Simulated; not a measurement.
# Angle-resolved view of the (110) face of fcc Al (8-atom slab), part 2 of 3

How far below the vacuum do the levels of the (110) face of fcc Al (8-atom slab) lie, and where along the normal do they sit?

Measurements to set the runs against:
- Work function, clean Al(110): 4.28 eV (quoted literature experimental value). Quoted in “Microstructure, Corrosion and Mechanical Properties of TiC Particles/Al-5Mg Composite Fillers for Tungsten Arc Welding of 5083 Aluminum Alloy”, 2019, pmc:6766326.

DFT, PBEsol, plane-wave PAW, default files, scalar-relativistic.

So far, work function, upper face (eV): step 3 (relaxing the atoms) 4.18.

### 4. Bands by layer (continued)

A(k,E), middle over k along the path and E. Zero: Fermi level.

Ten even steps from '_' (0.01 eV⁻¹) to '@' (2.21 eV⁻¹), each cell a mean:
```
______......------..++--::::%%..----________..==__--..______
__....--::::______::::==--**----..::====..::==::::++++______
::..::::::......::++==::==++==@@##++++__--::..==::--..====--
..::..__==::========--==##..==++--==__==::::--__::==______..
________..------....::##::==::..**::::--..____--**..________
________..++______--%%====--____======--==----::**--________
__::::::....::::--++--::==::____--++==__..::..--++..==..____
==__......--==**%%==++--::....--::**..==::::==++______--++==
..::..__..--++==....----__....____::**::====::%%::__________
______............--::++::__________++%%++==##::::::________
__....::__..::====::::____::::____--##----==**--__::..______
..__--::..::::....::__..::....++**--__**++++##==____::--::__
--......::--::::..______==....________%%**##::..--______::==
__::__....::__________........______++..%%==--__----________
__::....--__________..____++....==**....++@@..::__----______
....::....________..______::::++::__..--****::--..__--**::__
==....----........______::::::____::::@@..__**..==______==**
__::__--______________::__..==----==@@______----__--________
__----______________..____..::##%%%%________..++....==..____
==__==::__________::..__..__::==..____________--**::__==**++
..::::..--::::----____..____--__________________++--::______
..++________..________::__--______________________##----..__
```
Columns: k along the path (Å⁻¹) from 0 to 3.75; rows upwards: E (eV) from -7.7 to 2.44.

Peaks of A(k,E) at the labelled points: for each region the eleven nearest the zero at most, each over 6 % of that point's highest, and the highest may be left out; weight and spread sum the levels within three half widths or 0.3 eV, so near peaks share levels. Peaks of the spectral function, the first 40 of 93 rows:

```csv
point,weight on,E (eV),A (1/eV),weight near the peak,rms spread of levels (eV)
X,total,-6.74,12.67,2,0
X,total,-5.08,12.76,2,0
X,total,-3.2,12.74,2,0
X,total,-1.1,12.7,2,0
X,total,1.14,12.27,2,0
X,top,-6.74,3.872,0.611,0
X,top,-5.08,3.227,0.506,0
X,top,-3.2,3.536,0.555,0
X,top,-1.1,3.933,0.619,0
X,top,1.14,3.878,0.632,0
X,middle,-6.74,4.362,0.689,0
X,middle,-5.08,4.991,0.783,0
X,middle,-3.2,3.149,0.494,0
X,middle,-1.1,3.675,0.579,0
X,middle,1.14,3.36,0.548,0
Γ,total,-2.62,6.382,1,0
Γ,total,-2,6.508,1,0
Γ,total,-1.3,12.94,2,0
Γ,total,-0.94,6.676,1,0
Γ,total,-0.58,6.598,1,0
Γ,total,0.38,6.517,2,0.143
Γ,total,0.66,6.701,2,0.143
Γ,total,1.04,6.477,1,0
Γ,total,2.28,6.474,1,0
Γ,top,-2.62,0.761,0.116,0
Γ,top,-2,1.915,0.296,0
Γ,top,-1.3,2.888,0.444,0
Γ,top,-0.94,2.051,0.311,0
Γ,top,-0.58,1.827,0.277,0
Γ,top,0.38,2.141,0.572,0.141
Γ,top,0.66,1.633,0.572,0.141
Γ,top,1.04,1.978,0.307,0
Γ,top,2.28,1.566,0.241,0
Γ,middle,-2.62,3.74,0.592,0
Γ,middle,-2,1.176,0.175,0
Γ,middle,-1.3,5.571,0.865,0
Γ,middle,-0.94,2.308,0.346,0
Γ,middle,-0.58,1.347,0.199,0
Γ,middle,0.38,1.705,0.671,0.139
Γ,middle,0.66,2.732,0.671,0.139
```

The DOS has structure finer than the step of the table below, so its rows give means over 0.5 eV, whole bins alone (the curve runs from -12.6 to 2.17 eV). Peaks (eV: height): total -4.33: 3.63, -2.92: 4.24, -1.23: 3.93, -0.62: 3.83, -0.12: 4.03, 1.07: 4.96, 2.08: 4.91; Al 3p -2.92: 2.90, -1.82: 2.55, -1.23: 2.70, -0.62: 2.61, -0.12: 2.66, 1.07: 3.41, 2.08: 3.20; Al 3s -4.33: 1.29, -2.92: 1.27, -1.23: 1.10, -0.82: 1.12, -0.12: 1.18, 1.07: 1.23, 1.98: 1.24.

DOS against E, zero at the Fermi level; means over each step; values in states/eV/cell:

| E (eV) | total | Al 3p | Al 3s |
| --- | --- | --- | --- |
| -11.5 | 0 | 0 | 1.4e-6 |
| -11.0 | 0.0710 | 0.0135 | 0.0574 |
| -10.5 | 0.476 | 0.156 | 0.320 |
| -10.0 | 0.841 | 0.395 | 0.445 |
| -9.5 | 0.971 | 0.534 | 0.436 |
| -9.0 | 1.13 | 0.663 | 0.465 |
| -8.5 | 1.67 | 1.03 | 0.637 |
| -8.0 | 1.41 | 0.890 | 0.512 |
| -7.5 | 1.65 | 1.07 | 0.572 |
| -7.0 | 1.87 | 1.19 | 0.664 |
| -6.5 | 2.19 | 1.42 | 0.759 |
| -6.0 | 1.88 | 1.24 | 0.638 |
| -5.5 | 2.29 | 1.48 | 0.787 |
| -5.0 | 2.45 | 1.56 | 0.875 |
| -4.5 | 2.85 | 1.81 | 1.01 |
| -4.0 | 2.25 | 1.43 | 0.802 |
| -3.5 | 2.69 | 1.84 | 0.823 |
| -3.0 | 3.53 | 2.41 | 1.07 |
| -2.5 | 3.12 | 2.33 | 0.742 |
| -2.0 | 3.09 | 2.30 | 0.740 |
| -1.5 | 2.85 | 2.08 | 0.702 |
| -1.0 | 3.48 | 2.35 | 1.01 |
| -0.5 | 3.34 | 2.22 | 0.990 |
| 0.0 | 3.85 | 2.54 | 1.12 |
| 0.5 | 3.21 | 2.05 | 0.971 |
| 1.0 | 4.30 | 2.87 | 1.16 |
| 1.5 | 3.68 | 2.53 | 0.899 |

This run's widths, added to any smearing of the DOS itself: Gaussian 0.3 eV, Lorentzian 0.05 eV plus 0.03 an eV of depth. Intensity against binding energy, zero at the Fermi level; values in % of the maximum within 13 eV:

| binding energy (eV) | 21.2 eV | 60 eV | 150 eV | 1486.7 eV | 5950 eV |
| --- | --- | --- | --- | --- | --- |
| -1.0 | 1.22 | 1.20 | 1.21 | 1.22 | 1.22 |
| -0.5 | 2.47 | 2.45 | 2.45 | 2.46 | 2.46 |
| 0.0 | 54.7 | 54.5 | 54.4 | 54.6 | 54.6 |
| 0.5 | 93.7 | 92.8 | 92.9 | 93.8 | 94.1 |
| 1.0 | 94.3 | 94.6 | 94.7 | 94.2 | 94.1 |
| 1.5 | 71.6 | 77.4 | 77.6 | 70.5 | 68.4 |
| 2.0 | 76.2 | 84.0 | 84.0 | 74.6 | 71.9 |
| 2.5 | 78.8 | 87.4 | 86.8 | 76.9 | 74.2 |
| 3.0 | 98.1 | 97.0 | 97.4 | 97.8 | 97.7 |
| 3.5 | 78.0 | 74.7 | 75.8 | 78.2 | 78.5 |
| 4.0 | 74.3 | 66.9 | 67.9 | 75.1 | 76.9 |
| 4.5 | 87.6 | 78.5 | 79.7 | 88.7 | 90.8 |
| 5.0 | 79.0 | 70.2 | 71.6 | 80.0 | 82.0 |
| 5.5 | 70.7 | 63.8 | 65.0 | 71.5 | 72.9 |
| 6.0 | 61.2 | 55.2 | 56.5 | 61.8 | 63.0 |
| 6.5 | 66.3 | 59.3 | 60.7 | 67.1 | 68.5 |
| 7.0 | 58.8 | 51.9 | 53.2 | 59.6 | 61.0 |
| 7.5 | 52.4 | 46.3 | 47.6 | 53.2 | 54.4 |
| 8.0 | 47.1 | 40.7 | 42.0 | 48.0 | 49.4 |
| 8.5 | 51.3 | 43.0 | 44.5 | 52.5 | 54.4 |
| 9.0 | 41.1 | 33.1 | 34.4 | 42.3 | 44.3 |
| 9.5 | 36.6 | 27.8 | 29.2 | 38.0 | 40.2 |
| 10.0 | 33.3 | 23.2 | 24.6 | 34.9 | 37.5 |
| 10.5 | 22.4 | 14.1 | 15.2 | 23.9 | 26.1 |
| 11.0 | 8.28 | 5.16 | 5.56 | 8.84 | 9.68 |
| 11.5 | - | 1.82 | 1.93 | 2.75 | 2.95 |
| 12.0 | - | 1.10 | 1.15 | 1.54 | 1.64 |
| 12.5 | - | 0.780 | 0.815 | 1.06 | 1.12 |

Maxima picked by a test of local sharpness, so broad peaks and shoulders can be missing; peaks within 0.45 eV of a curve's cut are left out. Valence peaks, by row:

```csv
photon energy (eV),binding energy (eV),height (% of the maximum within 13 eV),main shell,its share (%)
21.2,8.5,51.61,Al 3s,84.76
21.2,6.45,66.48,Al 3s,82.72
21.2,4.35,92.66,Al 3s,83.41
21.2,2.95,99.12,Al 3s,79.19
21.2,2.1,77.23,Al 3s,75.43
21.2,0.7,100,Al 3s,79.24
21.2,0.25,89.51,Al 3s,79.76
60,8.45,43.26,Al 3s,51.3
60,6.45,59.46,Al 3p,51.91
60,4.35,82.39,Al 3p,51.15
60,2.9,98.95,Al 3p,59.01
60,2,84.26,Al 3p,64.99
60,1.15,95.82,Al 3p,60.57
60,0.7,100,Al 3p,59.55
60,0.25,88.87,Al 3p,58.12
150,8.45,44.79,Al 3s,52.86
150,6.45,60.86,Al 3p,50.55
150,4.35,83.79,Al 3s,50.51
150,2.9,99.22,Al 3p,57.1
150,2,84.28,Al 3p,63.09
150,1.15,95.9,Al 3p,58.14
150,0.7,100,Al 3p,56.93
150,0.25,88.67,Al 3p,55.9
1487,8.5,52.81,Al 3s,89.49
1487,6.45,67.24,Al 3s,87.96
1487,4.35,93.89,Al 3s,88.51
1487,2.95,98.77,Al 3s,85.4
1487,2.1,75.93,Al 3s,82.53
1487,0.7,100,Al 3s,85.56
5950,9.75,40.56,Al 3s,98.49
5950,8.5,54.71,Al 3s,97.76
5950,6.45,68.66,Al 3s,97.4
5950,4.35,96.32,Al 3s,97.53
5950,2.95,98.51,Al 3s,96.78
5950,2.1,73.77,Al 3s,96.05
5950,0.7,100,Al 3s,96.83
```

The planar mean, electrostatic potential oscillates, so the rows of the table below give means over windows of 1.45 Å about each position, cut where the curve ends. Its maxima inside the range that stand out by 2 % of the span (Å: eV): 9.5: -4.22, 10.8: -4.04, 12.3: -4.11, 13.7: -4.11, 15.2: -4.04, 16.5: -4.22. Its minima: 8.7: -5.93, 10.1: -4.76, 11.6: -4.95, 13.0: -5.11, 14.5: -4.95, 15.9: -4.76, 17.3: -5.93.

From the Fermi level. Table of planar mean, electrostatic potential by z; means over each step:

```csv
z (Å),"planar mean, electrostatic potential (eV)"
0.72,4.18
2.17,4.18
3.62,4.18
5.07,4.14
6.52,2.94
7.97,-3.59
9.42,-4.75
10.87,-4.44
12.32,-4.55
13.77,-4.55
15.22,-4.43
16.67,-4.80
18.12,-3.26
19.57,3.14
21.02,4.15
22.47,4.18
23.92,4.18
25.37,4.18
```

The intensity has structure finer than the step of the table below, so its rows give means over 0.5 eV, whole bins alone (the curve runs from -12.6 to 1.38 eV). Peaks (eV: height): Al K-beta -2.73: 100.0; Al K-beta, E along x -1.82: 97.1; Al K-beta, E along y -2.73: 103; Al K-beta, E along z -0.72: 121; Al L2,3 -4.33: 98.6, -2.92: 99.5, -0.72: 99.1.

Shapes are the site's partial DOS without matrix elements, which overweights lines from ligand s bands. The intensity by emission energy less the core level's binding energy, zero at the Fermi level; means over each step; values in % of the unpolarised maximum:

| emission energy less the core level's binding energy (eV) | Al K-beta | Al K-beta, E along x | Al K-beta, E along y | Al K-beta, E along z | Al L2,3 |
| --- | --- | --- | --- | --- | --- |
| -12.0 | 2.14 | 2.15 | 2.23 | 2.03 | 1.37 |
| -11.5 | 3.06 | 3.06 | 3.17 | 2.93 | 2.57 |
| -11.0 | 5.27 | 5.25 | 5.41 | 5.13 | 9.59 |
| -10.5 | 10.2 | 10.3 | 10.6 | 9.71 | 25.5 |
| -10.0 | 17.4 | 17.4 | 17.9 | 16.7 | 36.7 |
| -9.5 | 24.2 | 25.0 | 25.6 | 22.1 | 39.7 |
| -9.0 | 30.9 | 31.4 | 32.3 | 29.1 | 43.3 |
| -8.5 | 38.1 | 38.5 | 39.8 | 36.0 | 52.0 |
| -8.0 | 41.6 | 43.2 | 44.7 | 36.8 | 48.1 |
| -7.5 | 46.9 | 48.8 | 50.9 | 41.1 | 52.9 |
| -7.0 | 52.2 | 51.9 | 54.6 | 50.1 | 59.5 |
| -6.5 | 57.5 | 58.2 | 61.1 | 53.0 | 66.2 |
| -6.0 | 58.5 | 60.4 | 64.4 | 50.6 | 60.9 |
| -5.5 | 63.1 | 64.2 | 69.8 | 55.2 | 69.9 |
| -5.0 | 68.3 | 67.0 | 73.9 | 63.8 | 78.7 |
| -4.5 | 73.3 | 72.7 | 83.3 | 63.9 | 88.5 |
| -4.0 | 73.2 | 72.8 | 84.4 | 62.3 | 76.3 |
| -3.5 | 81.6 | 82.5 | 89.2 | 73.1 | 76.0 |
| -3.0 | 95.7 | 92.0 | 98.4 | 96.6 | 92.8 |
| -2.5 | 98.5 | 93.1 | 100.0 | 102 | 71.3 |
| -2.0 | 96.7 | 94.5 | 101 | 94.9 | 66.7 |
| -1.5 | 94.5 | 92.8 | 93.7 | 96.9 | 66.6 |
| -1.0 | 96.4 | 90.7 | 81.9 | 116 | 92.6 |
| -0.5 | 88.1 | 84.9 | 66.3 | 110 | 92.2 |
| 0.0 | 53.0 | 49.1 | 41.6 | 59.0 | 51.4 |
| 0.5 | 15.0 | 13.7 | 12.2 | 16.1 | 1.09 |
| 1.0 | 6.72 | 6.35 | 5.81 | 7.36 | 0.586 |

Sums over each group's atoms; left-over states aren't shared out by site. Site centres, by row:

| group | element | shell | occupied states | centre of occupied part (eV) | centre up to the window's top (eV) |
| --- | --- | --- | --- | --- | --- |
| layer 1 | Al | 3s | 1.1 | -4.231 | -3.145 |
| layer 1 | Al | 3p | 1.827 | -3.167 | -1.564 |
| layer 2 | Al | 3s | 0.9283 | -4.906 | -3.401 |
| layer 2 | Al | 3p | 2.038 | -4.163 | -2.87 |
| layer 3 | Al | 3s | 0.9351 | -4.757 | -3.292 |
| layer 3 | Al | 3p | 2.016 | -4.286 | -2.986 |
| middle | Al | 3s | 1.879 | -4.734 | -3.294 |
| middle | Al | 3p | 4.065 | -4.244 | -2.99 |
| other layers | Al | 3s | 2.964 | -4.608 | -3.274 |
| other layers | Al | 3p | 5.881 | -3.896 | -2.45 |

Shapes are the site's partial DOS without matrix elements, which overweights lines from ligand s bands. Emission peaks, by row:

| line | energy (eV) | height (%) |
| --- | --- | --- |
| Al K-beta | -6.3 | 58.53 |
| Al K-beta | -4.35 | 75.12 |
| Al K-beta | -2.75 | 100 |
| Al K-beta | -1.9 | 97.32 |
| Al K-beta | -1.15 | 97.24 |
| Al K-beta, E along x | -6.2 | 60.55 |
| Al K-beta, E along x | -4.35 | 75.09 |
| Al K-beta, E along x | -2.85 | 94.68 |
| Al K-beta, E along x | -1.8 | 97.22 |
| Al K-beta, E along x | -0.8 | 92.56 |
| Al K-beta, E along y | -4.3 | 87.27 |
| Al K-beta, E along y | -2.75 | 102.7 |
| Al K-beta, E along y | -2 | 102.3 |
| Al K-beta, E along y | -1.35 | 93.09 |
| Al K-beta, E along z | -6.6 | 53.77 |
| Al K-beta, E along z | -4.9 | 65 |
| Al K-beta, E along z | -2.55 | 103.6 |
| Al K-beta, E along z | -0.75 | 120.8 |
| Al L2,3 | -4.95 | 81.47 |
| Al L2,3 | -4.3 | 98.89 |
| Al L2,3 | -3.6 | 74.6 |
| Al L2,3 | -2.95 | 100 |
| Al L2,3 | -2.1 | 72.77 |
| Al L2,3 | -1.2 | 93.31 |
| Al L2,3 | -0.75 | 99.13 |
| Al L2,3 | -0.15 | 96.07 |

The spectra weight each projected shell by its atomic cross section (Dirac–Hartree–Slater) and angular factor, for linear light with the analyser at 0° from the polarisation. Broadening, on top of any smearing of the DOS itself: a Gaussian of 0.3 eV and a Lorentzian of 0.05 eV plus 0.03 times the binding energy (full widths), Fermi edge at 300 K. Each atom is damped by exp[−depth/(λ cos θ)], θ = 0° from the normal, λ from the universal curve. Curves are cut 10 eV under the photon energy, above any shell that the free atom's threshold puts out of reach, or at the lower edge of the window: 11.2 eV at 21.2 eV, 12.7 eV at 60 eV, 12.7 eV at 150 eV, 12.7 eV at 1486.7 eV and 12.7 eV at 5950 eV. Dipole terms alone, which is rough above 3 keV; no background, satellites or final-state effects.

How the area divides among the shells (%):

```
shell  21.2 eV  60 eV  150 eV  1486.7 eV  5950 eV
Al 3s     81.4   44.9    46.8       87.0     97.2
Al 3p     18.6   55.1    53.2       13.0      2.8
```

Cross sections used, in Mb an electron:

| shell | 21.2 eV | 60 eV | 150 eV | 1486.7 eV | 5950 eV |
| --- | --- | --- | --- | --- | --- |
| Al 3s | 0.15 | 0.11 | 0.028 | 3.5e-4 | 1.0e-5 |
| Al 3p | 0.070 | 0.084 | 0.018 | 4.0e-5 | 3.1e-7 |

Regions along c: top from 15.9 to 22.0 Å, middle from 11.0 to 15.1 Å.

States with weight above 0.08 nearest the zero at X of the zone, within the window kept, -8.0 to 2.5 eV (levels that the program groups as degenerate share a row):

| E (eV) | weight, total | weight, top | weight, middle |
| --- | --- | --- | --- |
| -7.88 | 2.00 | 0.58 | 0.39 |
| -6.75 | 2.00 | 0.61 | 0.69 |
| -5.08 | 2.00 | 0.51 | 0.78 |
| -3.20 | 2.00 | 0.56 | 0.49 |
| -1.10 | 2.00 | 0.62 | 0.58 |
| 1.15 | 2.00 | 0.63 | 0.55 |

States with weight above 0.08 nearest the zero at Γ of the zone, within the window kept, -8.0 to 2.5 eV (levels that the program groups as degenerate share a row):

```
E (eV)  weight, total  weight, top  weight, middle
 -2.63           1.00         0.12            0.59
 -2.00           1.00         0.30            0.17
 -1.30           1.00         0.34            0.25
 -1.30           1.00         0.11            0.61
 -0.95           1.00         0.31            0.35
 -0.58           1.00         0.28            0.20
  0.37           1.00         0.33            0.26
  0.66           1.00         0.24            0.41
  1.03           1.00         0.31            0.27
  2.29           1.00         0.24            0.43
```

States with weight above 0.08 nearest the zero at Y of the zone, within the window kept, -8.0 to 2.5 eV (levels that the program groups as degenerate share a row):

| E (eV) | weight, total | weight, top | weight, middle |
| --- | --- | --- | --- |
| -6.36 | 2.00 | 0.23 | 1.19 |
| -5.69 | 2.00 | 0.58 | 0.37 |
| -4.58 | 2.00 | 0.60 | 0.72 |
| -2.96 | 2.00 | 0.53 | 0.74 |
| -0.88 | 2.00 | 0.57 | 0.46 |
| 1.03 | 2.00 | 0.64 | 0.59 |
| 1.51 | 2.00 | 0.24 | 1.16 |
| 2.13 | 2.00 | 0.59 | 0.36 |

States with weight above 0.08 nearest the zero at S of the zone, within the window kept, -8.0 to 2.5 eV (levels that the program groups as degenerate share a row):

```csv
E (eV),"weight, total","weight, top","weight, middle"
-4.30,2.00,0.23,1.17
-4.10,2.00,0.27,1.13
-3.67,2.00,0.60,0.35
-3.40,2.00,0.55,0.44
-2.63,2.00,0.63,0.67
-2.26,2.00,0.51,0.82
-1.18,2.00,0.49,0.77
-0.35,2.00,0.60,0.66
1.14,2.00,0.49,0.60
1.16,2.00,0.70,0.29
```

The largest force component on a free atom is 0.046 eV/Å, a little over the usual target of 0.03 eV/Å. At the Fermi level the DOS is 3.88 states/eV a cell, and on the broadened curves Al 3p holds 66 % of the total there.

Measured cost: 6.7 s on 8 threads of Arm Neoverse V1, shared host (SCF, states at listed k-points and DOS, PBEsol, Al, 8 atoms, k-mesh 10×14×1, cutoff 420 eV).

[end of part 2 of 3]

[Logs are printed without paths, hosts, clocks, repeated set-up lines and the standing remarks that a program may print on its own settings, such as how far it seeks lower states.]

[Hosts, paths, dates, database ids (printed as entryN), source tags and the programs' standing remarks are cut or masked in the printed files.]

[Maps of the electrostatic potential energy from the program leave out the sawtooth potential of an applied field or a dipole correction, so their vacuum need not be flat; work functions include it.]
